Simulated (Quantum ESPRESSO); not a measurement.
**Bands by layer and vacuum level of the (110) face of hcp Be (28-atom slab)**

Wanted: the bands by layer, the work function or ionisation potential, and valence spectra of the (110) face of hcp Be (28-atom slab).

Method: DFT, PBEsol, plane waves, ultrasoft GBRV pseudopotentials, scalar-relativistic, in Quantum ESPRESSO 7.5.

### 1. The structure

The cell holds 28 atoms: 28 Be. Its edges and angles: a = 3.584 Å, b = 3.958 Å, c = 28.854 Å, α = 90.0°, β = 90.0°, γ = 90.0°. It derives from Be. How the cell was made: stoichiometric; both faces alike. Regions: L1, 2 atoms (2 Be); L2, 2 atoms (2 Be); L3, 2 atoms (2 Be); mid, 8 atoms (8 Be); rest, 14 atoms (14 Be). Vacuum lies along c.

### 2. Relaxation

The cut or typed positions aren't at rest, and spectra shift with geometry, so the relaxation comes first. 12 atoms are held to stand for the bulk.

Input file relax.in:

```
&control
  calculation = 'relax'
  prefix = 'pes'
  outdir = './tmp'
  pseudo_dir = './pp'
  tprnfor = .true.
  nstep = 45
  forc_conv_thr = 0.00117
/
&system
  ibrav = 0
  nat = 28
  ntyp = 1
  ecutwfc = 40.0
  ecutrho = 200.0
  occupations = 'smearing'
  nbnd = 76
  smearing = 'fd'
  degauss = 0.00367
/
&electrons
  conv_thr = 1.7e-07
  mixing_beta = 0.3
  electron_maxstep = 120
  mixing_mode = 'local-TF'
/
&ions
/
ATOMIC_SPECIES
Be 9.0122 be_pbesol_v1.4.uspp.F.UPF
CELL_PARAMETERS angstrom
 3.584200000 0.000000000 0.000000000
 0.000000000 3.958255711 0.000000000
 0.000000000 0.000000000 28.854450000
ATOMIC_POSITIONS crystal
Be 0.750000000 0.333333333 0.757403104
Be 0.250000000 0.666666667 0.757403104
Be 0.750000000 0.833333333 0.717802627
Be 0.250000000 0.166666667 0.717802627
Be 0.750000000 0.333333333 0.678202149
Be 0.250000000 0.666666667 0.678202149
Be 0.750000000 0.833333333 0.638601671
Be 0.250000000 0.166666667 0.638601671
Be 0.750000000 0.333333333 0.599001194 0 0 0
Be 0.250000000 0.666666667 0.599001194 0 0 0
Be 0.750000000 0.833333333 0.559400716 0 0 0
Be 0.250000000 0.166666667 0.559400716 0 0 0
Be 0.750000000 0.333333333 0.519800239 0 0 0
Be 0.250000000 0.666666667 0.519800239 0 0 0
Be 0.750000000 0.833333333 0.480199761 0 0 0
Be 0.250000000 0.166666667 0.480199761 0 0 0
Be 0.750000000 0.333333333 0.440599284 0 0 0
Be 0.250000000 0.666666667 0.440599284 0 0 0
Be 0.750000000 0.833333333 0.400998806 0 0 0
Be 0.250000000 0.166666667 0.400998806 0 0 0
Be 0.750000000 0.333333333 0.361398329
Be 0.250000000 0.666666667 0.361398329
Be 0.750000000 0.833333333 0.321797851
Be 0.250000000 0.166666667 0.321797851
Be 0.750000000 0.333333333 0.282197373
Be 0.250000000 0.666666667 0.282197373
Be 0.750000000 0.833333333 0.242596896
Be 0.250000000 0.166666667 0.242596896
K_POINTS automatic
8 8 1 0 0 0
```

Started as:

```sh
$ OMP_NUM_THREADS=1 mpirun -n 4 pw.x -nk 4 -in relax.in > relax.out
```

Log:

```text
Program PWSCF v.7.5 starts

     This program is part of the open-source Quantum ESPRESSO suite
     for quantum simulation of materials; please cite
         "P. Giannozzi et al., J. Phys.:Condens. Matter 21 395502 (2009);
         "P. Giannozzi et al., J. Phys.:Condens. Matter 29 465901 (2017);
         "P. Giannozzi et al., J. Chem. Phys. 152 154105 (2020);
          URL
     in publications or presentations arising from this work. More details at

     Parallel version (MPI & OpenMP), running on       4 processor cores
     Number of MPI processes:                 4
     Threads/MPI process:                     1

     MPI processes distributed on     1 nodes
     22079 MiB available memory on the printing compute node when the environment starts

     Current dimensions of program PWSCF are:
     Max number of different atomic species (ntypx) = 10
     Max number of k-points (npk) =  40000
     Max angular momentum in pseudopotentials (lmaxx) =  4
     Message from routine setup:
     using ibrav=0 with symmetry is DISCOURAGED, use correct ibrav instead

     K-points division:     npool     =       4
     Subspace diagonalization in iterative solution of the eigenvalue problem:
     a serial algorithm will be used

     G-vector sticks info
     --------------------
     sticks:   dense  smooth     PW     G-vecs:    dense   smooth      PW
     Sum         803     649    191               131919    94395   15619

     Using Slab Decomposition

     bravais-lattice index     =            0
     lattice parameter (alat)  =       6.7732  a.u.
     unit-cell volume          =    2762.5203 (a.u.)^3
     number of atoms/cell      =           28
     number of atomic types    =            1
     number of electrons       =       112.00
     number of Kohn-Sham states=           76
     kinetic-energy cutoff     =      40.0000  Ry
     charge density cutoff     =     200.0000  Ry
     scf convergence threshold =      1.7E-07
     mixing beta               =       0.3000
     number of iterations used =            8  local-TF  mixing
     energy convergence thresh.=      1.0E-04
     force convergence thresh. =      1.2E-03
     Exchange-correlation= SLA  PW   PSX  PSC
                           (   1   4  10   8   0   0   0)
     nstep                     =           45

     celldm(1)=   6.773156  celldm(2)=   0.000000  celldm(3)=   0.000000
     celldm(4)=   0.000000  celldm(5)=   0.000000  celldm(6)=   0.000000

     crystal axes: (cart. coord. in units of alat)
               a(1) = (   1.000000   0.000000   0.000000 )
               a(2) = (   0.000000   1.104362   0.000000 )
               a(3) = (   0.000000   0.000000   8.050458 )

     reciprocal axes: (cart. coord. in units 2 pi/alat)
               b(1) = (  1.000000  0.000000  0.000000 )
[...]
k =-0.5000 0.2264 0.0000 ( 11848 PWs)   bands (ev):

[...]
k =-0.5000 0.3396 0.0000 ( 11782 PWs)   bands (ev):

[...]
k =-0.5000-0.4527 0.0000 ( 11712 PWs)   bands (ev):

[...]
the Fermi energy is     2.9441 ev

!    total energy              =    -786.47307325 Ry
[...]
smearing contrib. (-TS)   =      -0.00156331 Ry
     internal energy E=F+TS    =    -786.47150995 Ry

     The total energy is F=E-TS. E is the sum of the following terms:
     one-electron contribution =   -6109.45590259 Ry
     hartree contribution      =    2943.17503848 Ry
     xc contribution           =    -138.50048415 Ry
     ewald contribution        =    2518.30983832 Ry

     convergence has been achieved in   7 iterations

     Forces acting on atoms (cartesian axes, Ry/au):

[...]
atom   27 type  1   force =     0.00000000    0.00092414   -0.00057141
     atom   28 type  1   force =    -0.00000000   -0.00092414   -0.00057141

     Total force =     0.009035     Total SCF correction =     0.000172
     Energy error            =      5.2E-04 Ry
     Gradient error          =      2.7E-03 Ry/Bohr

     number of scf cycles    =   9
     number of bfgs steps    =   8

     energy             old  =    -786.4725556828 Ry
     energy             new  =    -786.4730732539 Ry

     CASE: energy            _new < energy            _old

     new trust radius        =       0.0196387468 bohr
     new conv_thr            =       0.0000000039 Ry

ATOMIC_POSITIONS (crystal)
[...]
Be               0.7500000000        0.8333333330        0.4009988060    0   0   0
Be               0.2500000000        0.1666666670        0.4009988060    0   0   0
[...]
Be               0.7500000000        0.8393571854        0.2469410033
Be               0.2500000000        0.1606428146        0.2469410033

     XML data file
     NEW-OLD atomic charge density approx. for the potential

[...]
per-process dynamical memory:   279.9 Mb

     Self-consistent Calculation

[...]
total energy              =    -786.47326423 Ry
     estimated scf accuracy    <       0.00000004 Ry

     iteration #  7     ecut=    40.00 Ry     beta= 0.30
     Davidson diagonalization with overlap
     ethr =  3.50E-11,  avg # of iterations =  1.9

     negative rho (up, down):  1.472E-04 0.000E+00

     total cpu time spent up to now is     1635.7 secs

     total energy              =    -786.47326424 Ry
     estimated scf accuracy    <          4.4E-09 Ry

     iteration #  8     ecut=    40.00 Ry     beta= 0.30
     Davidson diagonalization with overlap
     ethr =  3.90E-12,  avg # of iterations =  1.8

     negative rho (up, down):  1.534E-04 0.000E+00

     total cpu time spent up to now is     1653.0 secs

     End of self-consistent calculation

[...]
6.5054   6.9190   6.9289   7.1795

          k = 0.0000 0.2264 0.0000 ( 11773 PWs)   bands (ev):

[...]
6.6176   6.6685   7.2501   7.3233

          k = 0.0000 0.3396 0.0000 ( 11793 PWs)   bands (ev):

[...]
-95.6377 -95.6377 -95.6271 -95.6270  -7.1748  -6.8463  -6.3310  -5.6304
    -5.4041  -5.0797  -4.7314  -4.5557  -3.8476  -3.6561  -2.9548  -2.5220
```

Wall time 34 min (4 MPI ranks of Arm Neoverse V1, shared host).

The run was cut off at its time limit.

(Part 1 of 8 ends here.)

[Logs are printed without paths, hosts, clocks, repeated set-up lines and the standing remarks that a program may print on its own settings, such as how far it seeks lower states.]

[Hosts, paths, dates, database ids (printed as entryN), source tags and the programs' standing remarks are cut or masked in the printed files.]

[Maps of the electrostatic potential energy from the unnamed code leave out the sawtooth potential of an applied field or a dipole correction, so their vacuum need not be flat; work functions include it.]
